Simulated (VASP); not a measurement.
# Paired share of oppositely charged defects on the Ga sites of zinc-blende GaN at 580 K

A donor and an acceptor that sit close together in a semiconductor form a neutral pair. The pair scatters carriers less than two separate charges do, and it holds back whichever partner can move. For cubic GaN the question is what share of such defects is paired in equilibrium, counting first only nearest neighbours and then all sites within the Bjerrum distance. The first attempt below contains an error, which is found and corrected further on.

## The model

No particular defects are meant. Each has effective charge one and sits on a Ga site; one is fixed and the other mobile. The crystal is treated as a continuum of dielectric constant $\varepsilon$, so the binding at distance $r$ is

$$E(r)=\frac{e^2}{4\pi\varepsilon_0\varepsilon r}.$$

Far from any partner, a Ga site holds a mobile defect B with probability $[B]/N_0$. Near a fixed defect A this is multiplied by $\exp(E/k_BT)$. Summing over the sites around A gives the law of mass action,

$$\frac{[AB]}{[A][B]}=K,\qquad K=\frac{1}{N_0}\sum_i z_i\,e^{E_i/k_BT}.$$

This assumes dilute defects, no screening by other charges, and no change of vibrational entropy on pairing.

| quantity | symbol | value | unit | origin |
| --- | --- | --- | --- | --- |
| static dielectric constant (geometric mean) | $\varepsilon$ | 10.03 | – | computed [1] |
| distance to the nearest Ga sites | $d_1$ | 3.154 | Å | from the cell |
| number of these sites | $z_1$ | 12 | – | from the cell |
| density of Ga sites | $N_0$ | 4.51×10²² | cm⁻³ | from the cell |
| concentration of each partner | $c$ | 1.00×10¹⁸ | cm⁻³ | chosen condition |
| temperature | $T$ | 580 | K | chosen condition |

[1] Computed: VASP 6.6.1, plane waves and PAW, Kohn-Sham DFT, LDA.

Constants: $e^2/4\pi\varepsilon_0$ = 14.4 eV Å; $k_B$ = 8.6173×10⁻⁵ eV/K.

The space group is that of zinc blende, a metastable form of GaN; the usual one is wurtzite. The starting structure of one or more of the runs came from the Materials Project.

## First attempt

The binding in the nearest shell is

$$E_1=\frac{14.4\ \text{eV Å}}{10.03\times3.154\ \text{Å}}=0.4552\ \text{eV},$$

and the thermal energy is

$$k_BT=8.6173\times10^{-5}\ \text{eV/K}\times580\ \text{K}=0.04998\ \text{eV}.$$

The association constant follows:

$$K_1=\frac{12}{4.51\times10^{22}\ \text{cm}^{-3}}\exp\!\left(\frac{0.4552}{0.04998}\right)=2.40\times10^{-18}\ \text{cm}^3.$$

Each partner is present at concentration $c$, so $[AB]=K_1c^2$, and the paired share is

$$p_1=\frac{[AB]}{c}=K_1c=2.40\times10^{-18}\times1.00\times10^{18}=2.40.$$

## The check and the repair

A share cannot exceed one: this result has more pairs than there are defects to form them. The association constant is not at fault, since $K_1c$ may take any positive value. The fault lies in setting $[A]=[B]=c$. Mass action contains the concentrations of the *free* partners, and pairing depletes these to $(1-p)c$. Using $c$ is allowed only when $K_1c\ll1$.

With $[AB]=pc$ and $[A]=[B]=(1-p)c$,

$$\frac{p}{(1-p)^2}=Kc,\qquad p=1-\frac{2}{1+\sqrt{1+4Kc}}.$$

This root tends to $Kc$ for weak pairing and to one for strong pairing, as it should. Now

$$p_1=1-\frac{2}{1+\sqrt{1+4\times2.40}}=1-\frac{2}{1+3.256}=0.530.$$

Half pairing requires $K_1c=2$, which gives the temperature

$$T_{1/2}=\frac{E_1}{k_B\ln(2N_0/z_1c)}=\frac{0.4552}{8.6173\times10^{-5}\times\ln 7517}=592\ \text{K}.$$

The chosen 580 K thus lies close to the midpoint between mostly free and mostly paired.

## The outer shells

The weight $r^2\exp(E(r)/k_BT)$ of a spherical layer has its minimum where $E(r)=2k_BT$, the usual border between paired and free:

$$r_B=\frac{14.4\ \text{eV Å}}{2\times10.03\times0.04998\ \text{eV}}=14.4\ \text{Å}.$$

The Ga sites form a face-centred cubic lattice, with shells at $r=d_1\sqrt n$, where $n=(i^2+j^2+k^2)/2$ and $i,j,k$ are integers with an even sum. The number of such triples is the number of sites. The first shells are listed here with rounded distances, which accounts for the slight difference from $E_1$ above.

First shells (from the lattice of the cell):

| r (Å) | sites | E (eV) | z exp(E/kT) |
| --- | --- | --- | --- |
| 3.15 | 12 | 0.456 | 1.10×10⁵ |
| 4.46 | 6 | 0.322 | 3760 |
| 5.46 | 24 | 0.263 | 4620 |
| 6.31 | 12 | 0.228 | 1140 |
| 7.05 | 24 | 0.204 | 1410 |
| 7.73 | 8 | 0.186 | 329 |

Continuing the sum to $n=20$, the last shell inside $r_B$, and putting the resulting $K$ into the same root gives the reference values.

| quantity | this estimate | held against | unit | estimate less reference |
| --- | --- | --- | --- | --- |
| association constant | 2.40×10⁻¹⁸ | 2.79×10⁻¹⁸ (a) | cm³ | −3.90×10⁻¹⁹ (−14.0 %) |
| paired share | 0.530 | 0.554 (a) | – | −0.024 (−4.3 %) |

(a) Sum over all lattice sites inside the Bjerrum distance.

The answer is therefore 0.530 with the nearest shell alone and 0.554 with all shells inside the Bjerrum distance. The miss is exactly the omitted shells. Those listed beyond the first supply roughly two thirds of it, and the many weakly bound sites farther out supply the rest. The border itself matters little: moving it by 1 Å changes $K$ by less than one percent.

The share misses by less than $K$ does because of depletion. Differentiating the mass-action equation gives

$$dp=\frac{p(1-p)}{1+p}\,d\ln K\approx0.16\,d\ln K.$$

## How far the number can be trusted

The reference uses the same $\varepsilon$ and the same Coulomb law, so it tests the counting of shells and not the binding. Three larger doubts remain.

- **Binding at contact.** Strain, chemical bonding and incomplete screening by the lattice can shift it by tenths of an eV. A shift of only 0.1 eV is two $k_BT$, a factor of about seven in $K$, and moves the share to roughly 0.2 or 0.8.
- **Dielectric constant.** Since $E_1$ is about nine $k_BT$, one percent in $\varepsilon$ changes $K$ by about nine percent. LDA usually overestimates the electronic part of $\varepsilon$. If the computed value were 5 % too high, the share would rise by about 0.07.
- **Other charges.** Screening multiplies $E(r)$ by $\exp(-r/\lambda)$, which for $r\ll\lambda$ subtracts nearly the same energy, $e^2/(4\pi\varepsilon_0\varepsilon\lambda)$, from every near shell. With $\lambda$ roughly 50 Å at this defect density, the loss is about 0.03 eV and the share falls by about 0.1, more than the outer shells add.

Equilibrium is a further condition. Defects on the cation sites of GaN generally move slowly, so at 580 K the distribution may well be frozen in from a higher temperature, where fewer pairs form.

## What the miss says about GaN

The dielectric constant of GaN is moderate, so the Coulomb well is still steep on the scale of the Ga–Ga distance. From the first shell to the second the binding drops by about 0.13 eV, between two and three $k_BT$, and the number of sites halves. Pairing in this crystal is therefore mainly a matter of contact pairs, and the small miss shows that counting them is enough. It also means that the result rests on the one distance at which a macroscopic dielectric constant is least reliable. A better value for particular defects needs their actual binding energy as nearest neighbours, not more shells.

Wall times in the study that this comes from, which may hold more runs than are used here (VASP, LDA, GaN, 2 atoms, cutoff 520 eV), all on 2 MPI ranks of AMD EPYC 7R43 (Zen 3), shared host:

| run | k-mesh | runs | wall time |
| --- | --- | --- | --- |
| cell relaxation | 10×10×10 | 2 | 16 to 33 s each |
| DFPT phonons and dielectric response | 11×11×11 | 1 | 5.6 min |
